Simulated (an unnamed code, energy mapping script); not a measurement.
# Spin model of EuO in the rock-salt structure from collinear orders, part 2 of 2

Aim: the exchange couplings of EuO in the rock-salt structure from the energies of a few collinear orders, and the ordering temperature that they give.

PBE; plane waves, collinear spin, no spin–orbit coupling.

So far. Step 5 (Compensated +− start in cell B (4 atoms)): The run ends antiferromagnetic, 49.30 meV a magnetic atom above the parallel order of its cell (energies taken at zero occupation width, not the printed F). Step 6 (Parallel start in cell C (6 atoms)): The run ends ferromagnetic. For each magnetic atom its energy differs from the parallel run of the first cell by 0.02 meV, an error that one common reference would have brought in.

In doubt: warnings of the run leave room for a lower electronic state (steps 7, 9, 11), so energies may not be the lowest and differences between runs may mislead.

## Step 7: Run 6 (uncompensated ++−; cell C, 6 atoms)

This order reverses 5.33 of the 12 neighbours at 3.66 Å, 1.33 of the 6 neighbours at 5.18 Å and 16 of the 24 neighbours at 6.34 Å, counted for an average magnetic atom.

Input file input.yaml:

```yaml
crystal:
  lattice:
    - [0.0, 2.58989784, 2.58989784]
    - [0.0, 2.58989784, -2.58989784]
    - [-7.76969352, -2.58989784, 0.0]
  atoms:
    - { symbol: Eu, position: [0.0, 0.0, 0.0], spin: 7.0 }
    - { symbol: Eu, position: [0.333333333, 0.333333333, 0.666666667], spin: 7.0 }
    - { symbol: Eu, position: [0.666666667, 0.666666667, 0.333333333], spin: -7.0 }
    - { symbol: O, position: [0.833333333, 0.833333333, 0.666666667] }
    - { symbol: O, position: [0.166666667, 0.166666667, 0.333333333] }
    - { symbol: O, position: [0.5, 0.5, 0.0] }
magnetization:
  spin_polarized: true
kpoints:
  mp_grid: { grid: [7, 7, 7] }
hamiltonian:
  xc: pbe
scf:
  occupations: { method: fermi_dirac, width: 0.05 }
output:
  eigenvalues: true
```

Run with:

```
dft run input.yaml --threads 4 --pin off --max-ram 8192MiB --backend cpu --events-out ev --progress --plain --runs-dir out
```

Numbers of over 12 decimals in the logs are rounded to 6 here.

The program printed:

```text
[...]
Crystal: 6 atoms, lattice volume = 104.232 Å³
Basis set: ecut = 420 eV, 2005 PW (Γ)
Bands: 54, of which v1, the nominal top of the filled ones, is band 35 counted from 1 (34 counted from 0)
Symmetry: 16 space group operations
[...]
k-points: 40 of 343
[...]
Starting moments: Σ|m| = 21 μB on 3 of 6 sites
[...]
k-point 0 ↑: bands = [... 31 lower, 13.4203, 13.4490, 13.4490, 13.5774, 13.6357, 13.6481, 13.6481, 13.7003, ... 15 higher]
  k-point 1 ↑: bands = [... 31 lower, 13.4196, 13.4423, 13.4423, 13.5850, 13.6483, 13.6483, 13.6952, 13.6952, ... 15 higher]
  k-point 2 ↑: bands = [... 31 lower, 13.4184, 13.4258, 13.4258, 13.5709, 13.6490, 13.6490, 13.6854, 13.6854, ... 15 higher]
  k-point 39 ↓: bands = [... 31 lower, 13.5472, 14.4739, 15.1446, 16.9264, 17.3786, 17.4577, 17.8465, 17.8910, ... 15 higher]
[key lines of the parts left out:]
SCF converged after 17 iterations
Magnetization: 6.9679 μB (37.9839 up, 31.0161 down)
Free energy (F): -28010.883049 eV
Fermi energy:    13.717737 eV
```

Elapsed: 40 s, on 4 threads of Arm Neoverse N1, shared host; peak memory 0.68 GiB; 2.1 min of CPU time.

The run ends ferrimagnetic, 31.30 meV a magnetic atom above the parallel order of its cell (energies taken at zero occupation width, not the printed F).

## Step 8: Order 7: parallel, cell D of 6 atoms

A new cell needs its own zero of energy.

This run holds the same structure in another cell (c 8.190 → 8.972 Å, α 102.9 → 90.0°, β 102.9 → 90.0°, γ 90.0 → 120.0°).

Input file input.yaml:

```yaml
crystal:
  lattice:
    - [0.0, 2.58989784, 2.58989784]
    - [-2.58989784, 0.0, -2.58989784]
    - [-5.17979568, -5.17979568, 5.17979568]
  atoms:
    - { symbol: Eu, position: [0.0, 0.0, 0.0], spin: 7.0 }
    - { symbol: Eu, position: [0.333333333, 0.666666667, 0.666666667], spin: 7.0 }
    - { symbol: Eu, position: [0.666666667, 0.333333333, 0.333333333], spin: 7.0 }
    - { symbol: O, position: [0.666666667, 0.333333333, 0.833333333] }
    - { symbol: O, position: [0.0, 0.0, 0.5] }
    - { symbol: O, position: [0.333333333, 0.666666667, 0.166666667] }
magnetization:
  spin_polarized: true
kpoints:
  mp_grid: { grid: [8, 8, 3] }
hamiltonian:
  xc: pbe
scf:
  occupations: { method: fermi_dirac, width: 0.05 }
output:
  eigenvalues: true
```

The program printed:

```text
[...]
Crystal: 6 atoms, lattice volume = 104.232 Å³
Basis set: ecut = 420 eV, 1973 PW (Γ)
Bands: 54, of which v1, the nominal top of the filled ones, is band 35 counted from 1 (34 counted from 0)
Symmetry: 36 space group operations
[...]
k-points: 25 of 192
[...]
Starting moments: Σ|m| = 21 μB on 3 of 6 sites
[...]
k-point 0 ↑: bands = [... 31 lower, 13.2876, 13.4685, 13.4685, 13.4824, 13.4830, 13.4830, 13.4884, 13.4884, ... 15 higher]
  k-point 1 ↑: bands = [... 31 lower, 13.4382, 13.4382, 13.4563, 13.4563, 13.4565, 13.4832, 13.4856, 13.4901, ... 15 higher]
  k-point 2 ↑: bands = [... 31 lower, 13.4315, 13.4385, 13.4417, 13.4485, 13.4611, 13.4636, 13.4788, 13.4832, ... 15 higher]
  k-point 24 ↓: bands = [... 31 lower, 17.8736, 17.8761, 17.8816, 17.8988, 17.9430, 18.0558, 18.0952, 18.1053, ... 15 higher]
[key lines of the parts left out:]
SCF converged after 14 iterations
Magnetization: 20.9596 μB (44.9798 up, 24.0202 down)
Free energy (F): -28010.973381 eV
Fermi energy:    13.772137 eV
```

It took 20 s on 4 threads; peak memory 0.59 GiB; 65 s of CPU time.

The run ends ferromagnetic. For each magnetic atom its energy differs from the parallel run of the first cell by -0.35 meV, an error that one common reference would have brought in.

## Step 9: Uncompensated ++− start in cell D (6 atoms)

This order reverses 4 of the 12 neighbours at 3.66 Å, 4 of the 6 neighbours at 5.18 Å and 12 of the 24 neighbours at 6.34 Å, counted for an average magnetic atom.

input.yaml, as its differences from that of step 8:

```diff
@@ -8,3 +8,3 @@
     - { symbol: Eu, position: [0.333333333, 0.666666667, 0.666666667], spin: 7.0 }
-    - { symbol: Eu, position: [0.666666667, 0.333333333, 0.333333333], spin: 7.0 }
+    - { symbol: Eu, position: [0.666666667, 0.333333333, 0.333333333], spin: -7.0 }
     - { symbol: O, position: [0.666666667, 0.333333333, 0.833333333] }
```

The program printed:

```text
[...]
Crystal: 6 atoms, lattice volume = 104.232 Å³
Basis set: ecut = 420 eV, 1973 PW (Γ)
Bands: 54, of which v1, the nominal top of the filled ones, is band 35 counted from 1 (34 counted from 0)
Symmetry: 12 space group operations
[...]
k-points: 25 of 192
[...]
Starting moments: Σ|m| = 21 μB on 3 of 6 sites
[...]
k-point 0 ↑: bands = [... 31 lower, 13.4520, 13.4559, 13.4714, 13.4714, 13.5861, 13.5903, 13.6477, 13.6477, ... 15 higher]
  k-point 1 ↑: bands = [... 31 lower, 13.4519, 13.4559, 13.4816, 13.4816, 13.5571, 13.6253, 13.6253, 14.1951, ... 15 higher]
  k-point 2 ↑: bands = [... 31 lower, 13.4359, 13.4359, 13.4375, 13.4777, 13.5394, 13.5556, 13.6128, 14.2461, ... 15 higher]
  k-point 24 ↓: bands = [... 31 lower, 14.9690, 15.8154, 16.0963, 16.2926, 16.6943, 16.9992, 17.7945, 17.8464, ... 15 higher]
[key lines of the parts left out:]
SCF converged after 16 iterations
Magnetization: 6.9521 μB (37.9760 up, 31.0240 down)
Free energy (F): -28010.886966 eV
Fermi energy:    13.681715 eV
```

Elapsed: 20 s, on 4 threads; peak memory 0.62 GiB; 66 s of CPU time.

The run ends ferrimagnetic, 31.65 meV a magnetic atom above the parallel order of its cell (energies taken at zero occupation width, not the printed F).

## Step 10: Run 9 (parallel; cell E, 6 atoms)

The parallel order again, as the reference for this cell.

This run holds the same structure in another cell (b 3.663 → 5.180 Å, c 8.972 → 6.344 Å, α 90.0 → 114.1°, β 90.0 → 106.8°, γ 120.0 → 90.0°).

Input file input.yaml:

```yaml
crystal:
  lattice:
    - [0.0, -2.58989784, -2.58989784]
    - [-5.17979568, 0.0, 0.0]
    - [2.58989784, 5.17979568, -2.58989784]
  atoms:
    - { symbol: Eu, position: [0.666666667, 0.666666667, 0.333333333], spin: 7.0 }
    - { symbol: Eu, position: [0.333333333, 0.333333333, 0.666666667], spin: 7.0 }
    - { symbol: Eu, position: [0.0, 0.0, 0.0], spin: 7.0 }
    - { symbol: O, position: [0.666666667, 0.166666667, 0.333333333] }
    - { symbol: O, position: [0.333333333, 0.833333333, 0.666666667] }
    - { symbol: O, position: [0.0, 0.5, 0.0] }
magnetization:
  spin_polarized: true
kpoints:
  mp_grid: { grid: [7, 7, 7] }
hamiltonian:
  xc: pbe
scf:
  occupations: { method: fermi_dirac, width: 0.05 }
output:
  eigenvalues: true
```

The program printed:

```text
[...]
Crystal: 6 atoms, lattice volume = 104.232 Å³
Basis set: ecut = 420 eV, 2005 PW (Γ)
Bands: 54, of which v1, the nominal top of the filled ones, is band 35 counted from 1 (34 counted from 0)
Symmetry: 24 space group operations
[...]
k-points: 64 of 343
[...]
Starting moments: Σ|m| = 21 μB on 3 of 6 sites
[...]
k-point 0 ↑: bands = [... 31 lower, 13.2725, 13.3632, 13.3632, 13.3916, 13.3916, 13.4424, 13.4424, 13.4706, ... 15 higher]
  k-point 1 ↑: bands = [... 31 lower, 13.3530, 13.3734, 13.3861, 13.4156, 13.4311, 13.4444, 13.4528, 13.4588, ... 15 higher]
  k-point 2 ↑: bands = [... 31 lower, 13.3522, 13.3611, 13.3848, 13.4093, 13.4226, 13.4262, 13.4448, 13.4474, ... 15 higher]
  k-point 63 ↓: bands = [... 31 lower, 17.7528, 17.8226, 17.8226, 17.8991, 17.8991, 18.0713, 18.0713, 18.1295, ... 15 higher]
[key lines of the parts left out:]
SCF converged after 14 iterations
Magnetization: 20.9392 μB (44.9696 up, 24.0304 down)
Free energy (F): -28010.973280 eV
Fermi energy:    13.757155 eV
```

Elapsed: 45 s, on 4 threads; peak memory 0.8 GiB; 2.5 min of CPU time.

The run ends ferromagnetic. For each magnetic atom its energy differs from the parallel run of the first cell by 0.05 meV, an error that one common reference would have brought in.

## Step 11: Run 10 (uncompensated ++−; cell E, 6 atoms)

This order reverses 6.67 of the 12 neighbours at 3.66 Å, 2.67 of the 6 neighbours at 5.18 Å and 8 of the 24 neighbours at 6.34 Å, counted for an average magnetic atom.

input.yaml, as its differences from that of step 10:

```diff
@@ -8,3 +8,3 @@
     - { symbol: Eu, position: [0.333333333, 0.333333333, 0.666666667], spin: 7.0 }
-    - { symbol: Eu, position: [0.0, 0.0, 0.0], spin: 7.0 }
+    - { symbol: Eu, position: [0.0, 0.0, 0.0], spin: -7.0 }
     - { symbol: O, position: [0.666666667, 0.166666667, 0.333333333] }
```

The program printed:

```text
[...]
Crystal: 6 atoms, lattice volume = 104.232 Å³
Basis set: ecut = 420 eV, 2005 PW (Γ)
Bands: 54, of which v1, the nominal top of the filled ones, is band 35 counted from 1 (34 counted from 0)
Symmetry: 8 space group operations
[...]
k-points: 64 of 343
[...]
Starting moments: Σ|m| = 21 μB on 3 of 6 sites
[...]
k-point 0 ↑: bands = [... 31 lower, 13.4146, 13.4645, 13.4747, 13.5071, 13.5846, 13.6121, 13.6211, 13.6710, ... 15 higher]
  k-point 1 ↑: bands = [... 31 lower, 13.4116, 13.4584, 13.4731, 13.5158, 13.5642, 13.6138, 13.6519, 13.9110, ... 15 higher]
  k-point 2 ↑: bands = [... 31 lower, 13.4136, 13.4463, 13.4698, 13.5321, 13.5348, 13.5972, 13.6219, 13.7851, ... 15 higher]
  k-point 63 ↓: bands = [... 31 lower, 15.5952, 15.7062, 16.3619, 16.6189, 16.6713, 17.5068, 17.7781, 17.8175, ... 15 higher]
[key lines of the parts left out:]
SCF converged after 18 iterations
Magnetization: 6.9804 μB (37.9902 up, 31.0098 down)
Free energy (F): -28010.841692 eV
Fermi energy:    13.716333 eV
```

It took 70 s on 4 threads; peak memory 0.81 GiB; 3.8 min of CPU time.

The run ends ferrimagnetic, 46.47 meV a magnetic atom above the parallel order of its cell (energies taken at zero occupation width, not the printed F).

## Step 12: Mapping onto a Heisenberg model

Each energy difference is a sum of couplings weighted by the pairs that the order reverses. A few near shells are fitted to the differences by least squares. Energies are those extrapolated to zero occupation width, not the free energies F.

The orders side by side; each is measured from the parallel order in the same cell and on the same mesh:

| order | atoms | energy (meV a magnetic atom) | moments (μB) | moments kept as typed | opposed neighbours at 3.66, 5.18, 6.34 Å |
| --- | --- | --- | --- | --- | --- |
| parallel in cell A | 4 | 0.00 | 6.63 | yes | 0, 0, 0 |
| compensated +− in cell A | 4 | 44.00 | 6.58 | yes | 8, 0, 16 |
| parallel in cell B | 4 | 0.00 | 6.63 | yes | 0, 0, 0 |
| compensated +− in cell B | 4 | 49.30 | 6.58 | yes | 6, 6, 12 |
| parallel in cell C | 6 | 0.00 | 6.63 | yes | 0, 0, 0 |
| uncompensated ++− in cell C | 6 | 31.30 | 6.57 to 6.60 | yes | 5.33, 1.33, 16 |
| parallel in cell D | 6 | 0.00 | 6.64 | yes | 0, 0, 0 |
| uncompensated ++− in cell D | 6 | 31.65 | 6.58 to 6.60 | yes | 4, 4, 12 |
| parallel in cell E | 6 | 0.00 | 6.63 | yes | 0, 0, 0 |
| uncompensated ++− in cell E | 6 | 46.47 | 6.56 to 6.59 | yes | 6.67, 2.67, 8 |

Fitted to E = −Σ J e·e over ordered pairs of unit vectors (J > 0 favours parallel moments):

| pair | distance (Å) | neighbours | J (meV) |
| --- | --- | --- | --- |
| Eu–Eu | 3.66 | 12 | 3.13 |
| Eu–Eu | 5.18 | 6 | 1.36 |
| Eu–Eu | 6.34 | 24 | -0.192 |
| Eu–Eu | 7.33 | 12 | 0.0384 |

Adding the shell at 8.19 Å gives 3.1, 1.4, -0.19, 0.039 and 0.0011 meV and a mean-field temperature of 322 K, an exact solve that tests nothing.

In mean field these couplings order at 322 K, at q = 0 (the pattern repeats with the chemical cell).

## Step 13: Monte Carlo

Mean field ignores fluctuations and overstates the ordering temperature, so the model is also sampled. The heat capacity peaks where order sets in.

Classical unit spins with these couplings on 8×8×8 copies of a cell that holds the lowest order (512 spins), heat-bath sweeps, cooled from random directions, 831 sweeps to settle and 2493 measured at each temperature, averaged over 4 runs.

| T (K) | order along the lowest pattern | net moment | heat capacity (k_B a spin) |
| --- | --- | --- | --- |
| 38.6 | 0.95 | 0.95 | 1.09 |
| 66.1 | 0.91 | 0.91 | 1.08 |
| 107 | 0.85 | 0.85 | 1.14 |
| 135 | 0.80 | 0.80 | 1.27 |
| 162 | 0.74 | 0.74 | 1.39 |
| 203 | 0.63 | 0.63 | 1.77 |
| 231 | 0.53 | 0.53 | 1.99 |
| 244 | 0.45 | 0.45 | 2.11 |
| 258 | 0.35 | 0.35 | 2.16 |
| 286 | 0.19 | 0.19 | 0.88 |
| 327 | 0.11 | 0.11 | 0.38 |
| 354 | 0.09 | 0.09 | 0.26 |

The smoothed heat capacity peaks at 244 K.

## Step 14: Comparison

The first set of orders, under PBE+U (6 eV), took 27 min of CPU time summed over its finished orders (seed run apart), these 16 min.

| quantity | this set | first set |
| --- | --- | --- |
| J at 3.66 Å, meV | 3.13 | 1.19 |
| J at 5.18 Å, meV | 1.36 | 0.336 |
| J at 6.34 Å, meV | -0.192 | 0.00521 |
| J at 7.33 Å, meV | 0.0384 | 0.0116 |
| ordering temperature, mean field, K | 322 | 128 |
| heat-capacity peak, Monte Carlo, K | 244 | 100 |

The coupling that led in the first set goes from 1.19 to 3.13 meV.

## Step 15: Outcome

```
lowest order tried                    : parallel
largest fitted value, Eu–Eu at 3.66 Å : 3.13 meV
ordering temperature, mean field      : 322 K
heat-capacity peak, Monte Carlo       : 244 K
```

What this shows: Of the orders tried, EuO in the rock-salt structure prefers parallel moments under PBE, and the heat capacity of the fitted model peaks near 244 K (Monte Carlo, classical spins). The coupling at 3.66 Å is 2.6 times that of the first set, at 0.61 times the CPU time. The largest fitted coupling is the Eu–Eu pair at 3.66 Å, ferromagnetic at 3.1 meV, across a ligand at about 90°. The orders also reverse pairs at 8.19 Å, which are not fitted, so the fitted values hold their part too. With 5 differences for 4 couplings the fit misses by 0.014 meV at most, a small part of the spread. In the fitted orders moments change by up to 1.1 % against the parallel run of the same cell, so their size stays put. Every order is gapless on its mesh at this level. In a metal exchange reaches farther, and a short model of fixed moments is less apt; where the compound is in fact an insulator, these couplings come from a wrongly metallic state. Monte Carlo puts the peak at 0.76 of the mean-field temperature, since mean field leaves out fluctuations. In tests on simple cubic and body-centred models such peaks lay 5 to 6 % under the bulk value. The parallel order holds 7 μB a magnetic atom, spin 3.5; the common factor (S+1)/S would raise the classical 244 K to 314 K, a correction that often overshoots. The classical value and the one scaled by (S+1)/S differ by a factor of 1.3, so closeness of either to the measured temperature is partly a matter of convention. The cell was built from a prototype and relaxed; a distortion that needs a larger cell, or another structure that the compound may prefer, is not captured.

Comparison with the measured values:

| quantity | measured | PBE (U 6 eV) | PBE, Monte Carlo | PBE, Monte Carlo × (S+1)/S |
| --- | --- | --- | --- | --- |
| lattice constant a (Å) | 5.144 | 5.180 (+0.7 %) | - | - |
| ordering temperature (spin model) (K) | 69 | - | 244 (+253.9 %) | 314 (+355.0 %) |

Measured values from arxiv:0903.1632 (2009) and arxiv:1103.0980 (2011).

How well it matches: The lattice constant a is off by +0.7 %. The ordering temperature is off by +253.9 % at PBE, Monte Carlo. For lattice constants the calculation has a static lattice, without zero-point motion or thermal expansion (measured at up to 300 K).

[Logs and program files are shortened in this print: banners, set-up blocks, solver, clock and traceback lines can be left out without a mark of their own.]

[Logs are printed without paths, hosts, clocks, repeated set-up lines and the standing remarks that a program may print on its own settings, such as how far it seeks lower states.]

[Hosts, paths, dates, database ids (printed as entryN), source tags and the programs' standing remarks are cut or masked in the printed files.]

[Where a cell is said to come from a database of computed structures, the database is the Materials Project.]
